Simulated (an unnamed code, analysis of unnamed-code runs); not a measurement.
# O_C-V_Si (0) in a 64-atom cell of SiC (F-43m)

How does the lattice of SiC (F-43m) respond to O_C-V_Si at charge 0, and which states lie at the filling edge? The model is a cell of 64 host atoms with 1 site emptied and 1 O put on a site of the host.

Main program and level: unnamed code; plane-wave PAW DFT, HSE06; relaxation and single points of a defect supercell.

In doubt: the hybrid run may have settled on a false gap or state, so the values of those runs are not to be relied on.

**1. The structure**

The cell holds 63 atoms: 31 Si, 31 C and 1 O. Cell: a = 8.658 Å, b = 8.658 Å, c = 8.658 Å, α = 90.0°, β = 90.0°, γ = 90.0°. It derives from SiC (space group F-43m). Nearest the centre at fractional (0.438, 0.438, 0.438): O8 at 0.94 Å, C46 at 2.36 Å, C31 at 2.36 Å, C53 at 2.36 Å, Si12 at 2.36 Å, Si34 at 2.36 Å, Si19 at 2.36 Å, Si42 at 3.20 Å.

The host's dielectric constants go in as inputs: 7.01 for the electrons alone, 10.34 with the ions, computed on the host (DFPT, PBEsol, on the LDA cell), and a cell off the functional's own equilibrium shifts the ionic part.

The cell's shortest repeat is 8.7 Å.

Spin is on, and the cell's moment is fixed at 2 μB.

**2. Relaxation, HSE06**

Each atom starts 0.05 Å or so off its site in a random direction: a symmetric start keeps its symmetry, and would miss off-centre moves and Jahn–Teller distortions. Forces are taken at the zone centre alone. The moment is locked at 2 μB to get this spin state; other moments, where tried, are runs of their own.

File q0_M2.relax_smeared/input.yaml:

```yaml
crystal:
  lattice:
    - [8.65794547, 0.0, 0.0]
    - [0.0, 0.0, -8.65794547]
    - [0.0, 8.65794547, 0.0]
  atoms:
    - { symbol: Si, position: [0.0, 0.0, 0.0] }
    - { symbol: Si, position: [0.0, 0.25, 0.25] }
    - { symbol: Si, position: [0.25, 0.0, 0.25] }
    - { symbol: Si, position: [0.25, 0.25, 0.0] }
    - { symbol: C, position: [0.125, 0.125, 0.375] }
    - { symbol: C, position: [0.125, 0.375, 0.125] }
    - { symbol: C, position: [0.375, 0.125, 0.125] }
    - { symbol: O, position: [0.375, 0.375, 0.375] }
    - { symbol: Si, position: [0.0, 0.0, 0.5] }
    - { symbol: Si, position: [0.0, 0.25, 0.75] }
    - { symbol: Si, position: [0.25, 0.0, 0.75] }
    - { symbol: Si, position: [0.25, 0.25, 0.5] }
    - { symbol: C, position: [0.125, 0.125, 0.875] }
    - { symbol: C, position: [0.125, 0.375, 0.625] }
    - { symbol: C, position: [0.375, 0.125, 0.625] }
    - { symbol: C, position: [0.375, 0.375, 0.875] }
    - { symbol: Si, position: [0.0, 0.5, 0.0] }
    - { symbol: Si, position: [0.0, 0.75, 0.25] }
    - { symbol: Si, position: [0.25, 0.5, 0.25] }
    - { symbol: Si, position: [0.25, 0.75, 0.0] }
    - { symbol: C, position: [0.125, 0.625, 0.375] }
    - { symbol: C, position: [0.125, 0.875, 0.125] }
    - { symbol: C, position: [0.375, 0.625, 0.125] }
    - { symbol: C, position: [0.375, 0.875, 0.375] }
    - { symbol: Si, position: [0.0, 0.5, 0.5] }
    - { symbol: Si, position: [0.0, 0.75, 0.75] }
    - { symbol: Si, position: [0.25, 0.5, 0.75] }
    - { symbol: Si, position: [0.25, 0.75, 0.5] }
    - { symbol: C, position: [0.125, 0.625, 0.875] }
    - { symbol: C, position: [0.125, 0.875, 0.625] }
    - { symbol: C, position: [0.375, 0.625, 0.625] }
    - { symbol: C, position: [0.375, 0.875, 0.875] }
    - { symbol: Si, position: [0.5, 0.0, 0.0] }
    - { symbol: Si, position: [0.5, 0.25, 0.25] }
    - { symbol: Si, position: [0.75, 0.0, 0.25] }
    - { symbol: Si, position: [0.75, 0.25, 0.0] }
    - { symbol: C, position: [0.625, 0.125, 0.375] }
    - { symbol: C, position: [0.625, 0.375, 0.125] }
    - { symbol: C, position: [0.875, 0.125, 0.125] }
    - { symbol: C, position: [0.875, 0.375, 0.375] }
    - { symbol: Si, position: [0.5, 0.0, 0.5] }
    - { symbol: Si, position: [0.5, 0.25, 0.75] }
    - { symbol: Si, position: [0.75, 0.0, 0.75] }
    - { symbol: Si, position: [0.75, 0.25, 0.5] }
    - { symbol: C, position: [0.625, 0.125, 0.875] }
    - { symbol: C, position: [0.625, 0.375, 0.625] }
    - { symbol: C, position: [0.875, 0.125, 0.625] }
    - { symbol: C, position: [0.875, 0.375, 0.875] }
    - { symbol: Si, position: [0.5, 0.5, 0.0] }
    - { symbol: Si, position: [0.5, 0.75, 0.25] }
    - { symbol: Si, position: [0.75, 0.5, 0.25] }
    - { symbol: Si, position: [0.75, 0.75, 0.0] }
    - { symbol: C, position: [0.625, 0.625, 0.375] }
    - { symbol: C, position: [0.625, 0.875, 0.125] }
    - { symbol: C, position: [0.875, 0.625, 0.125] }
    - { symbol: C, position: [0.875, 0.875, 0.375] }
    - { symbol: Si, position: [0.5, 0.75, 0.75] }
    - { symbol: Si, position: [0.75, 0.5, 0.75] }
    - { symbol: Si, position: [0.75, 0.75, 0.5] }
    - { symbol: C, position: [0.625, 0.625, 0.875] }
    - { symbol: C, position: [0.625, 0.875, 0.625] }
    - { symbol: C, position: [0.875, 0.625, 0.625] }
    - { symbol: C, position: [0.875, 0.875, 0.875] }
  host:
    repeats: [2, 2, 2]
    atoms:
      - { symbol: Si, position: [0.0, 0.0, 0.0] }
      - { symbol: Si, position: [0.0, 0.5, 0.5] }
      # ... 6 more atoms of the perfect host
basis:
  ecutwfc: 420
  xc_grid: 2
hamiltonian:
  xc: hse06
kpoints:
  mp_grid: { grid: [1, 1, 1] }
magnetization:
  spin_polarized: true
  initial_magnetization: 2
  spin_locking: { lock_magnetization: hard }
scf:
  occupations: { method: fermi_dirac, width: 0.01 }
  max_iter: 60
output:
  forces: true
  charged_corrections:
    epsilon: 7.01
    static_epsilon: 10.34
    defect_position: [0.4375, 0.4375, 0.4375]
relax:
  f_tol: 0.01
  max_steps: 80
  random_displacement: { amplitude: 0.05, seed: 4305 }
checkpoint:
  write: "../q0_M2.relax_smeared.run"
  compress: false
  write_wavefunctions: true
  write_every: 100000
```

Launch:

```
> dft run input.yaml --threads 4 --pin off --max-ram 11304MiB --backend cpu --events-out ev --progress --plain --runs-dir out
```

Numbers of over 12 decimals in the logs are rounded to 6 here.

Output:

```text
[... repeated set-up lines and file paths are left out, and long positions are rounded to six places ...]
exact exchange: scf.exx.singularity resolves to wigner_seitz, which cuts the screened interaction at the faces of the exchange supercell's Wigner-Seitz cell, so that each pair interacts once, at the shortest of its separations (the periodic images that this [...]
Engine: dft, aarch64-unknown-linux-gnu
Pseudopotentials: kind: paw
Pseudopotential: Si, paw, valence charge 4, recommended cutoff 420 eV (normal), Si.paw
Pseudopotential: C, paw, valence charge 4, recommended cutoff 420 eV (normal), C.paw
Pseudopotential: O, paw, valence charge 6, recommended cutoff 420 eV (normal), O.paw
Functional definition: HSE06
  parameter a = 0.25
  parameter omega = 0.11/bohr
  exchange = pbe_x - a*pbe_x_sr(omega) + a*exact_x_sr(omega)
  correlation = pbe_c
Crystal: 63 atoms, lattice volume = 649.000 Å³
Basis set: ecut = 420 eV, 12797 PW (Γ), exchange–correlation on 120×120×120 points (8 copies of the dense FFT grid, shifted against one another)
Bands: 191, of which v1, the nominal top of the filled ones, is band 127 counted from 1 (126 counted from 0)
Symmetry: 1 space group operations
k-points: 1
Non-local potential: Si, projectors of the file, l = 0: 2, l = 1: 2, l = 2: 2
Non-local potential: C, projectors of the file, l = 0: 2, l = 1: 2, l = 2: 1
Non-local potential: O, projectors of the file, l = 0: 2, l = 1: 2, l = 2: 1
PAW form: soft (Blöchl's): semilocal exchange-correlation on the pseudo side does not see the compensation charge
PAW frozen core: Si, regenerated for the run's functional, and the local potential with it (the file was generated under x = pbe(κ = 0.804, μ = 0.219515), c = pbe(β = 0.066725))
PAW frozen core: C, regenerated for the run's functional, and the local potential with it (the file was generated under x = pbe(κ = 0.804, μ = 0.219515), c = pbe(β = 0.066725))
PAW frozen core: O, regenerated for the run's functional, and the local potential with it (the file was generated under x = pbe(κ = 0.804, μ = 0.219515), c = pbe(β = 0.066725))
PAW one-centre angular grid: Si, 110 points (default); XC on 64 Gauss nodes
PAW one-centre angular grid: C, 110 points (default); XC on 64 Gauss nodes
PAW one-centre angular grid: O, 110 points (default); XC on 96 Gauss nodes
Initial density: superposition of atomic densities (chi_scale 0.1, normalization cell, long waves kept (reshape's long-wave potential 0.52 eV rms))
Starting moments: Σ|m| = 2 μB on 63 of 63 sites
Initial wavefunctions: pseudopotential atomic-orbital guess
Functional: x = pbe(κ = 0.804, μ = 0.219515), c = pbe(β = 0.066725), warm-up for x = pbe(κ = 0.804, μ = 0.219515) + 0.25 (exact − pbe) at short range (hse, ω = 0.207870 Å⁻¹), c = pbe(β = 0.066725); [...]
SCF iter   1: F=—  HF=-28126.222403 eV  |F-HF|=—  |Δ(HF+E_count)|=         —  Δρ=8.69e-2 (↑8.28e-2 ↓8.69e-2)  dr2=2.66e2  dr2_m=3.96e-1  M=2.000 μB ∫|m|=2.005 μB  β_m=0.30  ethr=1.00e-1  ⟨swp⟩=6.0  Hψ=1420  notcnv=0
preconditioner: auto → none  [insulator: Δε(μ)=0.238 eV  Ē_g=12.970 eV  σ=0.010 eV  W_gap=1.00  n_scr=146 (ndim 8)  ℏωp=23.2 eV  f_vac=0.000  D(μ)=0.00/eV (n_scr^D=0)]
SCF iter   2: F=—  HF=-28068.471472 eV  |F-HF|=—  |Δ(HF+E_count)|=    5.78e1  Δρ=4.03e-2 (↑3.87e-2 ↓4.03e-2)  dr2=4.89e1  dr2_m=1.06e-1  M=2.000 μB ∫|m|=2.021 μB  β_m=0.31  ethr=1.00e-1  ⟨swp⟩=5.0  Hψ=1016  notcnv=0
SCF iter   3: F=—  HF=-28059.879818 eV  |F-HF|=—  |Δ(HF+E_count)|=    8.59e0  Δρ=2.06e-2 (↑2.06e-2 ↓2.01e-2)  dr2=1.27e1  dr2_m=2.30e-1  M=2.000 μB ∫|m|=2.033 μB  β_m=0.31  ethr=1.93e-2  ⟨swp⟩=6.0  Hψ=1061  notcnv=0
SCF iter   4: F=—  HF=-28058.452052 eV  |F-HF|=—  |Δ(HF+E_count)|=    1.43e0  Δρ=1.40e-2 (↑1.40e-2 ↓1.32e-2)  dr2=6.07e0  dr2_m=2.72e-2  M=2.000 μB ∫|m|=2.094 μB  β_m=0.29  ethr=5.00e-3  ⟨swp⟩=7.0  Hψ=1029  notcnv=0  defer=4
SCF iter   5: F=—  HF=-28058.248331 eV  |F-HF|=—  |Δ(HF+E_count)|=   2.04e-1  Δρ=1.10e-2 (↑1.10e-2 ↓8.95e-3)  dr2=2.38e0  dr2_m=1.01e-1  M=2.000 μB ∫|m|=2.074 μB  β_m=0.33  ethr=2.39e-3  ⟨swp⟩=6.5  Hψ=977  notcnv=0
SCF iter   6: F=—  HF=-28058.124085 eV  |F-HF|=—  |Δ(HF+E_count)|=   1.24e-1  Δρ=5.65e-3 (↑5.62e-3 ↓5.65e-3)  dr2=8.34e-1  dr2_m=4.58e-2  M=2.000 μB ∫|m|=2.100 μB  β_m=0.30  ethr=9.38e-4  ⟨swp⟩=6.5  Hψ=962  notcnv=0
iter 7 solved again at ethr=2.68e-5 eV; its pass at ethr=3.28e-4 eV (dr2=6.82e-2 eV) is discarded
SCF iter   7: F=—  HF=-28058.065692 eV  |F-HF|=—  |Δ(HF+E_count)|=   5.84e-2  Δρ=2.77e-3 (↑2.77e-3 ↓2.61e-3)  dr2=6.78e-2  dr2_m=2.69e-2  M=2.000 μB ∫|m|=2.132 μB  β_m=0.36  ethr=2.68e-5  ⟨swp⟩=5.0  Hψ=1820  notcnv=0  defer=2
SCF iter   8: F=—  HF=-28058.084161 eV  |F-HF|=—  |Δ(HF+E_count)|=   1.85e-2  Δρ=1.63e-3 (↑1.63e-3 ↓1.40e-3)  dr2=2.24e-2  dr2_m=1.13e-2  M=2.000 μB ∫|m|=2.148 μB  β_m=0.38  ethr=2.67e-5  ⟨swp⟩=9.0  Hψ=1142  notcnv=0  defer=1
SCF iter   9: F=—  HF=-28058.096142 eV  |F-HF|=—  |Δ(HF+E_count)|=   1.20e-2  Δρ=1.22e-3 (↑1.22e-3 ↓7.79e-4)  dr2=8.34e-3  dr2_m=4.91e-3  M=2.000 μB ∫|m|=2.163 μB  β_m=0.43  ethr=8.81e-6  ⟨swp⟩=7.0  Hψ=1148  notcnv=0  defer=1
SCF iter  10: F=—  HF=-28058.100937 eV  |F-HF|=—  |Δ(HF+E_count)|=   4.80e-3  Δρ=5.75e-4 (↑5.75e-4 ↓5.40e-4)  dr2=5.18e-3  dr2_m=1.51e-3  M=2.000 μB ∫|m|=2.173 μB  β_m=0.38  ethr=3.28e-6  ⟨swp⟩=7.0  Hψ=1111  notcnv=0
SCF iter  11: F=—  HF=-28058.101653 eV  |F-HF|=—  |Δ(HF+E_count)|=   7.16e-4  Δρ=3.71e-4 (↑3.71e-4 ↓3.37e-4)  dr2=1.93e-3  dr2_m=5.91e-4  M=2.000 μB ∫|m|=2.178 μB  β_m=0.34  ethr=2.04e-6  ⟨swp⟩=7.0  Hψ=1060  notcnv=0  defer=1
SCF iter  12: F=—  HF=-28058.102183 eV  |F-HF|=—  |Δ(HF+E_count)|=   5.30e-4  Δρ=1.68e-4 (↑1.54e-4 ↓1.68e-4)  dr2=1.14e-4  dr2_m=1.25e-4  M=2.000 μB ∫|m|=2.184 μB  β_m=0.45  ethr=7.60e-7  ⟨swp⟩=5.5  Hψ=769  notcnv=0
SCF iter  13: F=—  HF=-28058.102266 eV  |F-HF|=—  |Δ(HF+E_count)|=   8.26e-5  Δρ=8.64e-5 (↑8.64e-5 ↓7.16e-5)  dr2=6.40e-5  dr2_m=2.76e-5  M=2.000 μB ∫|m|=2.187 μB  β_m=0.49  ethr=4.50e-8  ⟨swp⟩=4.0  Hψ=889  notcnv=0
SCF iter  14: F=—  HF=-28058.102307 eV  |F-HF|=—  |Δ(HF+E_count)|=   4.16e-5  Δρ=3.88e-5 (↑3.88e-5 ↓3.17e-5)  dr2=1.49e-5  dr2_m=5.42e-6  M=2.000 μB ∫|m|=2.187 μB  β_m=0.50  ethr=2.52e-8  ⟨swp⟩=4.0  Hψ=790  notcnv=0
SCF iter  15: F=—  HF=-28058.102316 eV  |F-HF|=—  |Δ(HF+E_count)|=   8.77e-6  Δρ=2.93e-5 (↑1.98e-5 ↓2.93e-5)  dr2=1.92e-5  dr2_m=2.20e-6  M=2.000 μB ∫|m|=2.188 μB  β_m=0.40  ethr=5.88e-9  ⟨swp⟩=4.0  Hψ=810  notcnv=0
SCF iter  16: F=—  HF=-28058.102315 eV  |F-HF|=—  |Δ(HF+E_count)|=   1.33e-6  Δρ=1.40e-5 (↑1.40e-5 ↓1.34e-5)  dr2=1.36e-6  dr2_m=8.73e-7  M=2.000 μB ∫|m|=2.187 μB  β_m=0.48  ethr=5.88e-9  ⟨swp⟩=3.5  Hψ=695  notcnv=0
[...]
SCF iter   1: F=—  HF=-28080.868924 eV  |F-HF|=—  |Δ(HF+E_count)|=         —  Δρ=8.01e-5 (↑7.48e-5 ↓8.01e-5)  dr2=2.93e-4  dr2_m=3.17e-6  M=2.000 μB ∫|m|=2.286 μB  β_m=0.30  ethr=3.05e-7  ⟨swp⟩=7.0  Hψ=1881  notcnv=0
SCF iter   2: F=—  HF=-28080.869203 eV  |F-HF|=—  |Δ(HF+E_count)|=   2.79e-4  Δρ=7.10e-5 (↑6.57e-5 ↓7.10e-5)  dr2=9.61e-5  dr2_m=2.54e-6  M=2.000 μB ∫|m|=2.285 μB  β_m=0.35  ethr=9.76e-8  ⟨swp⟩=3.5  Hψ=779  notcnv=0
SCF iter   3: F=—  HF=-28080.869185 eV  |F-HF|=—  |Δ(HF+E_count)|=   1.76e-5  Δρ=4.06e-5 (↑3.79e-5 ↓4.06e-5)  dr2=2.28e-5  dr2_m=1.29e-6  M=2.000 μB ∫|m|=2.285 μB  β_m=0.48  ethr=3.71e-8  ⟨swp⟩=6.0  Hψ=675  notcnv=0
SCF iter   4: F=—  HF=-28080.869182 eV  |F-HF|=—  |Δ(HF+E_count)|=   3.54e-6  Δρ=1.37e-5 (↑1.27e-5 ↓1.37e-5)  dr2=3.43e-6  dr2_m=3.00e-7  M=2.000 μB ∫|m|=2.285 μB  β_m=0.52  ethr=8.88e-9  ⟨swp⟩=4.0  Hψ=839  notcnv=0
SCF iter   5: F=—  HF=-28080.869181 eV  |F-HF|=—  |Δ(HF+E_count)|=   3.62e-7  Δρ=6.15e-6 (↑5.86e-6 ↓6.15e-6)  dr2=9.64e-7  dr2_m=7.45e-8  M=2.000 μB ∫|m|=2.285 μB  β_m=0.50  ethr=1.31e-9  ⟨swp⟩=4.0  Hψ=736  notcnv=0  defer=1
SCF iter   6: F=—  HF=-28080.869181 eV  |F-HF|=—  |Δ(HF+E_count)|=   1.16e-7  Δρ=3.75e-6 (↑2.76e-6 ↓3.75e-6)  dr2=1.72e-7  dr2_m=2.96e-8  M=2.000 μB ∫|m|=2.285 μB  β_m=0.52  ethr=3.66e-10  ⟨swp⟩=4.5  Hψ=721  notcnv=0  defer=1
SCF iter   7: F=-28080.869181 eV  HF=-28080.869181 eV  |F-HF|=9.66e-9  |Δ(HF+E_count)|=   6.98e-9  Δρ=1.50e-6 (↑1.42e-6 ↓1.50e-6)  dr2=2.49e-8  dr2_m=9.01e-9  M=2.000 μB ∫|m|=2.285 μB  ethr=6.56e-11  ⟨swp⟩=4.0  Hψ=742  notcnv=0  defer=1
SCF 10 converged in 7 iterations: F = -28080.869181 eV  dr2 = 2.49e-8
  Residual-converged pass: ⟨swp⟩=2.0  Hψ=633  notcnv=0  max |occ|·‖R‖ = 4.1e-6 eV (tolerance 6.7e-6 eV)  dr2=2.55e-8  dr2_m=9.08e-9  dr2_onsite=7.53e-10  max |Δocc| = 0.0e0
hybrid outer 1: dexx = +3.740e-4 eV, tail = 1.68e-7 eV
SCF iter   1: F=—  HF=-28080.869177 eV  |F-HF|=—  |Δ(HF+E_count)|=         —  Δρ=1.61e-6 (↑1.54e-6 ↓1.61e-6)  dr2=3.67e-8  dr2_m=1.01e-8  M=2.000 μB ∫|m|=2.285 μB  β_m=0.30  ethr=3.31e-10  ⟨swp⟩=10.5  Hψ=1368  notcnv=0
SCF iter   2: F=—  HF=-28080.869177 eV  |F-HF|=—  |Δ(HF+E_count)|=  2.69e-10  Δρ=1.28e-6 (↑1.10e-6 ↓1.28e-6)  dr2=6.02e-9  dr2_m=6.33e-9  M=2.000 μB ∫|m|=2.285 μB  β_m=0.36  ethr=1.43e-11  ⟨swp⟩=3.5  Hψ=717  notcnv=0  defer=1
SCF iter   3: F=—  HF=-28080.869177 eV  |F-HF|=—  |Δ(HF+E_count)|=   4.01e-9  Δρ=8.84e-7 (↑7.99e-7 ↓8.84e-7)  dr2=1.86e-9  dr2_m=3.37e-9  M=2.000 μB ∫|m|=2.285 μB  β_m=0.61  ethr=2.25e-12  ⟨swp⟩=5.0  Hψ=706  notcnv=0
SCF iter   4: F=—  HF=-28080.869177 eV  |F-HF|=—  |Δ(HF+E_count)|=   3.79e-9  Δρ=4.66e-7 (↑3.79e-7 ↓4.66e-7)  dr2=2.91e-9  dr2_m=7.87e-10  M=2.000 μB ∫|m|=2.285 μB  β_m=0.54  ethr=1.70e-12 (applied; sched 1.00e-12)  ⟨swp⟩=4.5  Hψ=794  notcnv=0
SCF iter   5: F=-28080.869177 eV  HF=-28080.869177 eV  |F-HF|=3.02e-10  |Δ(HF+E_count)|=  1.71e-10  Δρ=1.54e-7 (↑1.54e-7 ↓1.38e-7)  dr2=4.22e-10  dr2_m=9.49e-11  M=2.000 μB ∫|m|=2.285 μB  ethr=1.58e-12 (applied; sched 1.00e-12)  ⟨swp⟩=4.5  Hψ=712  notcnv=0
SCF 11 converged in 5 iterations: F = -28080.869177 eV  dr2 = 4.22e-10
  Residual-converged pass: ⟨swp⟩=2.0  Hψ=629  notcnv=0  max |occ|·‖R‖ = 6.0e-7 eV (tolerance 7.1e-7 eV)  dr2=4.19e-10  dr2_m=9.77e-11  dr2_onsite=7.59e-12  max |Δocc| = 0.0e0
hybrid outer 2: dexx = +6.567e-9 eV, tail = 1.06e-9 eV, Δε = 5.39e-5 eV (about 4.85e-6 eV left of the loop's levels), ΔF = 4.15e-3 eV/Å (tail 8.10e-4)
this state was not tested for a lower state beside it, because the functional holds exact exchange (a hybrid, or Hartree-Fock), whose exchange loop this test does not read (fock_operator); [...]
relax step   5: F+E_penalty+E_count = -28080.86917716 eV  Δ(F+E_penalty+E_count) = -3.537e-4 eV  max|allowed force component| = 7.271e-3 eV/Å  Δτ_max = 0.0018 Å  (12 SCF iters, accepted)
hybrid SCF converged: 2 outer / 12 inner (+0 warm-up), last move |dexx| = 6.57e-9 eV, tail = 1.06e-9 eV
Magnetization: 2.0000 μB (128.0000 up, 126.0000 down)
Absolute magnetization: 2.2896 μB (∫|ρ↑−ρ↓|, with the PAW one-centre terms)
Spin contamination: 0.0255 ħ² per cell (⟨S²⟩ above its minimum at these occupations)
Per-site moments (μB) at R_I (Å): [(1.777625758114825e-5, 0.770664), (-0.000343103, 0.769171), (-0.00034285, 0.769172), [... 60 left out ...]
Free energy (F): -28080.869177 eV
Harris-Foulkes:  -28080.869177 eV  (|F-HF|=3.02e-10)
Internal energy: -28080.869177 eV  (E = F + TS)
E sigma→0 (E₀):  -28080.869177 eV
Fermi energy:    10.152466 (↑ 10.153500, ↓ 10.144317) eV
--- Per-component energies (eV) ---
  E_band       = 555.652378
  E_kinetic    = 4424.228906
  E_local      = -3780.058295  (includes V_loc(G=0)·N_el)
  E_nonlocal   = 1619.458577
  E_hartree    = 1211.336490
  E_xc         = -2721.698068
  E_vxc        = -2820.343423  (∫ρ·V_xc dr)
  E_exx        = -493.496024  (= α·E_x^exact, valence–valence)
  E_paw        = -19287.521431  (= ΣΔE_a)
  E_vpaw       = -323.317338  (= ΣTr[D̂ρ^β])
  E_aug_tail   = 0.002938  (compensation charges beyond the density's cutoff)
  E_ewald      = -9050.729240
  E_core_change = -2.393032  (= ΣΔE_core)
  E_smearing   = -0.000000  (= −TS)
  E_closure    = 0.000000  (closes the sum)
  Σ components = -28080.869177   (vs F -28080.869177, Δ=0.00e0)
--- Forces (eV/Å), atoms counted from 1 ---
  atom   1  Si     0.00144122     0.00244656     0.00074661
  atom   2  Si     0.00410573    -0.00234206     0.00020250
  [... 5 atoms left out ...]
  atom   8  O      0.00618578     0.00727151     0.00097303
  [... 3 atoms left out ...]
  atom  12  Si    -0.00568631    -0.00374963     0.00475629
  [... 6 atoms left out ...]
  atom  19  Si    -0.00507597    -0.00446709    -0.00153421
  [... 11 atoms left out ...]
  atom  31  C      0.00241659     0.00095924     0.00237714
  [... 2 atoms left out ...]
  atom  34  Si    -0.00197252    -0.00551068     0.00515691
  [... 7 atoms left out ...]
  atom  42  Si    -0.00562972     0.00458063     0.00525150
  [... 1 atom left out ...]
  atom  44  Si     0.00439360    -0.00548074     0.00454434
  [... 1 atom left out ...]
  atom  46  C      0.00141084     0.00134123     0.00150411
  [... 4 atoms left out ...]
  atom  51  Si     0.00277591    -0.00338261     0.00047380
  [... 1 atom left out ...]
  atom  53  C     -0.00100249     0.00238171     0.00349289
  [... 10 atoms left out ...]
  max |Σ_I F_I| component: 1.78e-5 eV/Å
--- Band table (eV) ---
  k-point 0 ↑: bands = ["-14.2449", "-8.1955", "-6.6456", "-6.6454", [... 165 left out ...] "17.3191", "17.3652", "17.4355", "17.4456"]
  k-point 0 ↓: bands = ["-14.2438", "-8.1625", "-6.6239", "-6.6238", [... 165 left out ...] "17.3207", "17.3654", "17.4492", "17.4493"]
  guard bands above this table: 18 of the run's 191 bands. The solve was not asked for them (output.publish_guard_bands: true or output.eigenvalues: true publishes all)
--- Relaxed structure (5 steps of the walk, 5 accepted, 0 SCFs on fresh bases) ---
  F+E_penalty+E_count = -28080.86917716 eV   max|allowed force component| = 7.271e-3 eV/Å
  atoms:
    - { symbol: Si, position: [-0.000583, 4.090199364003718e-5, 0.000310] }
    - { symbol: Si, position: [-0.001807, 0.250026, 0.250337] }
    [... 5 atoms left out ...]
    - { symbol: O, position: [0.354657, 0.355328, 0.355551] }
    [... 3 atoms left out ...]
    - { symbol: Si, position: [0.246325, 0.246938, 0.500115] }
    [... 6 atoms left out ...]
    - { symbol: Si, position: [0.246309, 0.499791, 0.247204] }
    [... 11 atoms left out ...]
    - { symbol: C, position: [0.366539, 0.635360, 0.635629] }
    [... 2 atoms left out ...]
    - { symbol: Si, position: [0.499196, 0.246941, 0.247218] }
    [... 7 atoms left out ...]
    - { symbol: Si, position: [0.499906, 0.253496, 0.748816] }
    [... 1 atom left out ...]
    - { symbol: Si, position: [0.747915, 0.253486, 0.500798] }
    [... 1 atom left out ...]
    - { symbol: C, position: [0.634663, 0.367253, 0.635557] }
    [... 4 atoms left out ...]
    - { symbol: Si, position: [0.747965, 0.500483, 0.253752] }
    [... 1 atom left out ...]
    - { symbol: C, position: [0.634767, 0.635384, 0.367426] }
    [... 10 atoms left out ...]
```

Run time: 7.8 min. Hardware: 4 threads of Arm Neoverse V1, shared host; peak memory 1.7 GiB; 30 min of CPU time.

(Continued in part 2 of 2.)

[Logs are printed without paths, hosts, clocks, repeated set-up lines and the standing remarks that a program may print on its own settings, such as how far it seeks lower states.]

[Hosts, paths, dates, database ids (printed as entryN), source tags and the programs' standing remarks are cut or masked in the printed files.]

[A defect's name tells the site on which it was built; relaxed atoms can leave that site.]

[For some hosts the program warned that the k-mesh of the response run may be too coarse for force constants and the static dielectric constant; such warnings are not shown here.]
